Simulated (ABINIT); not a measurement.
Two runs on AlAs (F-43m).

```
Al As
1.0
     0.00000    2.83040    2.83040
     2.83040    0.00000    2.83040
     2.83040    2.83040    0.00000
Al As
1 1
Direct
  0.00000 0.00000 0.00000
  0.25000 0.25000 0.25000
```

The cell and positions come from the Crystallography Open Database and are kept as given unless a step says otherwise.

The first (ABINIT, G0W0 on LDA, norm-conserving files, 4×4×4 mesh, 27 bands, screening to 87.1 eV, Godby-Needs plasmon pole) moved the gap on the mesh from 1.35 eV to 2.17 eV.

What gap does the second give (ABINIT, QSGW on LDA, norm-conserving files, 4×4×4 mesh, 27 bands, screening to 87.1 eV, Godby-Needs plasmon pole, carried to self-consistency)?

2.65 eV, that is +0.48 eV from the first. Updating levels and orbitals weakens the screening, and without vertex terms the gap overshoots.

The 4×4×4 mesh is coarse for this cell, which bears on the long-range parts of exchange and screening.

The norm-conserving file of at least one element keeps a d shell over frozen s and p shells of the same row. Exchange with those shells is missing from the self-energy, an error of 0.3 to 0.9 eV in cases checked, whose sign depends on which edge lies on those atoms.

Wall times in the study that this comes from, which may hold more runs than are used here (ABINIT, LDA, AlAs, 2 atoms, cutoff 34 Ha), all on 4 MPI ranks of Arm Neoverse N1, shared host:

| run | k-mesh | bands | screening cutoff | frequencies | runs | wall time |
| --- | --- | --- | --- | --- | --- | --- |
| SCF | 6×6×6 | – | – | – | 1 | 12 s |
| states at fixed density | 4×4×4 | 31 | – | – | 1 | 8.6 s |
| screening | 4×4×4 | 27 | 3.2 Ha | plasmon pole | 1 | 7.3 s |
| G0W0 self-energy | 4×4×4 | 27 | 3.2 Ha | plasmon pole | 1 | 4.4 s |
| QSGW self-energy, one cycle | 4×4×4 | 27 | 3.2 Ha | plasmon pole | 3 | 58 to 59 s each |
| screening, one cycle | 4×4×4 | 27 | 3.2 Ha | plasmon pole | 4 | 4.1 to 6.6 s each |

Each time is that of one step. Some steps read the files of earlier runs, which need not all be listed here.

[Paths, hosts, dates, memory and timing lines, banners, echoed tables and standing remarks are left out of the program output.]

[Logs are printed without paths, hosts, clocks, repeated set-up lines and the standing remarks that a program may print on its own settings, such as how far it seeks lower states.]

[Runs of the session that timed out or met a known fault of the program may be left out.]

[Hosts, paths, dates, database ids (printed as entryN), source tags and the programs' standing remarks are cut or masked in the printed files.]

[G0W0 gaps are taken among the corrected bands and points alone; a level outside them can change the order at an edge.]

[Where the unnamed code stands beside ABINIT at settings called matched, ABINIT's density can come from a denser mesh and the files from another edition; pairs whose starting gaps differed by over 0.03 eV were left out, so agreement reads better than it is.]
